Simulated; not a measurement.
# GaP (F-43m): Cl_P, q = +2, part 2 of 2

How does the lattice of GaP (F-43m) respond to Cl_P at charge +2, and which states lie at the filling edge? The model is a cell of 54 host atoms with 1 P taken out and 1 Cl put in.

Plane-wave PAW DFT, r2SCAN and HSE06; relaxation and single points of a defect supercell at fixed charge in a uniform background.

So far, gap on the k-mesh (eV): step 3 (levels and charges at this geometry, r2SCAN) 1.64; step 4 (HSE06, cutoff 420 eV, functional HSE06) 2.09.

## (5) One more run at this charge

Level of this step: plane-wave DFT; single point of a charged supercell on the structure of a r2SCAN run, settings changed; PAW set soft_1.

The same structure is run with another model, to see what that does to the forces and levels; the change is named below.

File qp2.semi.try0/input.yaml:

```yaml
crystal:
  lattice:
    - [0.0, 8.1774375, 8.1774375]
    - [8.1774375, 0.0, 8.1774375]
    - [8.1774375, 8.1774375, 0.0]
  atoms:
    - { symbol: Ga, position: [0.000807, -0.000684, -0.000112] }
    - { symbol: P, position: [0.250864, 0.2494, 0.249505] }
[... 5 atom lines left out ...]
    - { symbol: P, position: [0.251045, 0.580626, 0.248065] }
[... 1 atom line left out ...]
    - { symbol: P, position: [0.251037, 0.580696, 0.586881] }
[... 3 atom lines left out ...]
    - { symbol: P, position: [0.251102, 0.919415, 0.248115] }
[... 11 atom lines left out ...]
    - { symbol: Cl, position: [0.584052, 0.582641, 0.250254] }
[... 1 atom line left out ...]
    - { symbol: P, position: [0.582156, 0.580689, 0.586895] }
[... 1 atom line left out ...]
    - { symbol: P, position: [0.5821, 0.580611, 0.916963] }
[... 1 atom line left out ...]
    - { symbol: P, position: [0.582166, 0.91948, 0.248102] }
    - { symbol: Ga, position: [0.302255, 0.676476, 0.343948] }
[... 2 atom lines left out ...]
    - { symbol: P, position: [0.58217, 0.919499, 0.916964] }
[... 8 atom lines left out ...]
    - { symbol: Ga, position: [0.678004, 0.300707, 0.343938] }
[... 3 atom lines left out ...]
    - { symbol: Ga, position: [0.678077, 0.676611, -0.032126] }
[... 1 atom line left out ...]
    - { symbol: Ga, position: [0.677955, 0.676512, 0.343938] }
[... 2 atom lines left out ...]
    - { symbol: P, position: [0.918202, 0.916722, 0.9159] }
  host:
    repeats: [3, 3, 3]
    atoms:
      - { symbol: Ga, position: [0.0, 0.0, 0.0] }
      - { symbol: P, position: [0.75, 0.75, 0.75] }
total_charge: 2
basis:
  ecutwfc: 500
  xc_grid: 2
hamiltonian:
  xc: revpbe
  pseudopotentials: { kind: paw, paw: { folder: soft_1 } }
kpoints:
  mp_grid: { grid: [2, 2, 2], shift: [0.5, 0.5, 0.5] }
scf:
  occupations: { method: fixed }
  initial_density: { chi_scale: 0.1 }
  max_iter: 60
output:
  forces: true
  charged_corrections:
    epsilon: 10.68
    static_epsilon: 12.72
    defect_position: [0.583333, 0.583333, 0.25]
  eigenvalues: true
```

The run is started by

```sh
> dft run input.yaml --threads 32 --pin off --max-ram 84787MiB --backend cuda --events-out ev --progress --plain --runs-dir out --max-vram 78GiB
```

Numbers of over 12 decimals in the logs are rounded to 6 here.

The log of the run:

```text
[...]
GPU FFT provider: cuFFT
GPU libraries: cuBLAS 13.8.1, cuFFT 12.4.0, cuSOLVER 12.3.2
[...]
Crystal: 54 atoms, lattice volume = 1093.658 Å³
Basis set: ecut = 500 eV, 27725 PW (Γ), exchange–correlation on 180×180×180 points (8 copies of the dense FFT grid, shifted against one another)
Bands: 297, of which v1, the nominal top of the filled ones, is band 243 counted from 1 (242 counted from 0)
Symmetry: 1 space group operations
[...]
k-points: 4 of 8 (time reversal used)
[...]
GPU buffer pool allocated for 729000 grid points (all kernels)
[...]
SCF iter   1: F=—  HF=-123089.768651 eV  |Δ(HF+E_count)|=         —  Δρ=6.10e-2  dr2=5.53e1  Hψ=3922
[...]
SCF iter   3: F=—  HF=-123077.364800 eV  |Δ(HF+E_count)|=    1.87e0  Δρ=9.74e-3  dr2=1.47e0  Hψ=2300
automatic band count: iteration 3 solves 281 bands in place of 297: the levels show a gap, and the empty bands left out lie too high to hold charge; the band table lists the bands solved (type scf.n_extra_bands for more)
SCF iter   4: F=—  HF=-123077.203073 eV  |Δ(HF+E_count)|=   1.62e-1  Δρ=3.10e-3  dr2=1.15e-1  Hψ=1580
[...]
SCF iter  12: F=-123077.291603 eV  HF=-123077.291603 eV  |Δ(HF+E_count)|=   2.60e-7  Δρ=1.02e-6  dr2=2.56e-8  Hψ=3917
SCF 1 converged in 12 iterations: F = -123077.291603 eV  dr2 = 2.56e-8
[...]
SCF converged after 12 iterations
Free energy (F): -123077.291603 eV
[...]
Internal energy: -123077.291603 eV  (E = F + TS)
E sigma→0 (E₀):  -123077.291603 eV
Fermi energy:    6.945390 eV
[...]
--- Forces (eV/Å), atoms counted from 1 ---
  atom   1  Ga     0.00447765     0.00450502    -0.00480965
  atom   2  P     -0.01044624    -0.01051595     0.00723901
  [... 4 atoms left out ...]
  [... 48 more lines of this table ...]
  max |Σ_I F_I| component: 1.27e-6 eV/Å
[...]
E_corr1          = +0.755944  (monopole, q²α_M/2εL)
[...]
--- Band table (eV) ---
[...]
```

The job ended after 3.4 s (1 × NVIDIA GB200 with 32 threads of Arm Neoverse V2, shared host; peak memory 1.5 GiB; 11 s of CPU time).

The change under test: hamiltonian.xc = "revpbe" (was "r2scan") and scf.initial_density.chi_scale = 0.1. Keys that steer the run, such as step limits, occupations and the start, can differ too, as the input shows.

With another functional, other potentials or another cell content the total energies don't compare. The largest force component is 0.061 eV/Å.

From the caveats of place-levels on the HSE06 run of this state at a 2×2×2 shifted mesh, each cut to its opening words:

- charge +2: how wide its charge is, is not read beside other atoms or cores, and a band state would take no correction
- charge +2: its alignment with the host at atomic sites is doubtful: the mean over the far sites moves by -0.0868 eV from their farther parts to their nearer, more than [...]

## (6) Results

- charge: +2
- total moment: none, the run has no spin polarisation
- energy gained in the first finished relaxation of this state as set up: 2.29 eV, from the randomly displaced start
- largest displacement from the ideal sites (r2SCAN): 0.30 Å
- neighbours of Cl26 (r2SCAN): Ga 2.66, Ga 2.66, Ga 2.66, Ga 2.67, P 3.87, P 3.87, P 3.87, P 3.87, P 3.87, P 3.87, P 3.87, P 3.88, P 3.88, P 3.88 Å
- correction by place-levels, image charge and alignment (HSE06): 0.58 eV
- move of Cl26 off its site: 0.00 Å
- highest filled state at the first k-point (r2SCAN, 2×2×2 shifted mesh): spread over 38 of 54 atoms
- lowest empty state at the first k-point (r2SCAN, 2×2×2 shifted mesh): 1.64 eV above it, spread over 17 of 54 atoms
- highest filled state at the first k-point (HSE06, 2×2×2 shifted mesh): spread over 38 of 54 atoms
- lowest empty state at the first k-point (HSE06, 2×2×2 shifted mesh): 2.09 eV above it, spread over 17 of 54 atoms

What this shows: At charge +2 the cell relaxes by 2.29 eV from its start (a figure that depends in part on that start) in its first finished relaxation; after the last one (r2SCAN) atoms stand up to 0.30 Å from the ideal sites; at the first k-point (r2SCAN, 2×2×2 shifted mesh) the highest filled state is spread over 38 of 54 atoms and the lowest empty one lies 1.64 eV above it. place-levels (HSE06) holds charge +2 at 0 μB, and puts (+2/+1) at 1.61 eV above the valence top, with a gap of 2.29 eV. The energy fell by 2.289 eV from the randomly displaced start; against the sites as typed, Ga49 ends farthest off, by 0.30 Å, once the mean shift is taken out. Keep in mind (r2SCAN results): r2SCAN makes the gap too small and tends to spread out bound carriers.

[Logs are printed without paths, hosts, clocks, repeated set-up lines and the standing remarks that a program may print on its own settings, such as how far it seeks lower states.]

[Hosts, paths, dates, database ids (printed as entryN), source tags and the programs' standing remarks are cut or masked in the printed files.]

[A defect's name tells the site on which it was built; relaxed atoms can leave that site.]

[For some hosts the program warned that the k-mesh of the response run may be too coarse for force constants and the static dielectric constant; such warnings are not shown here.]
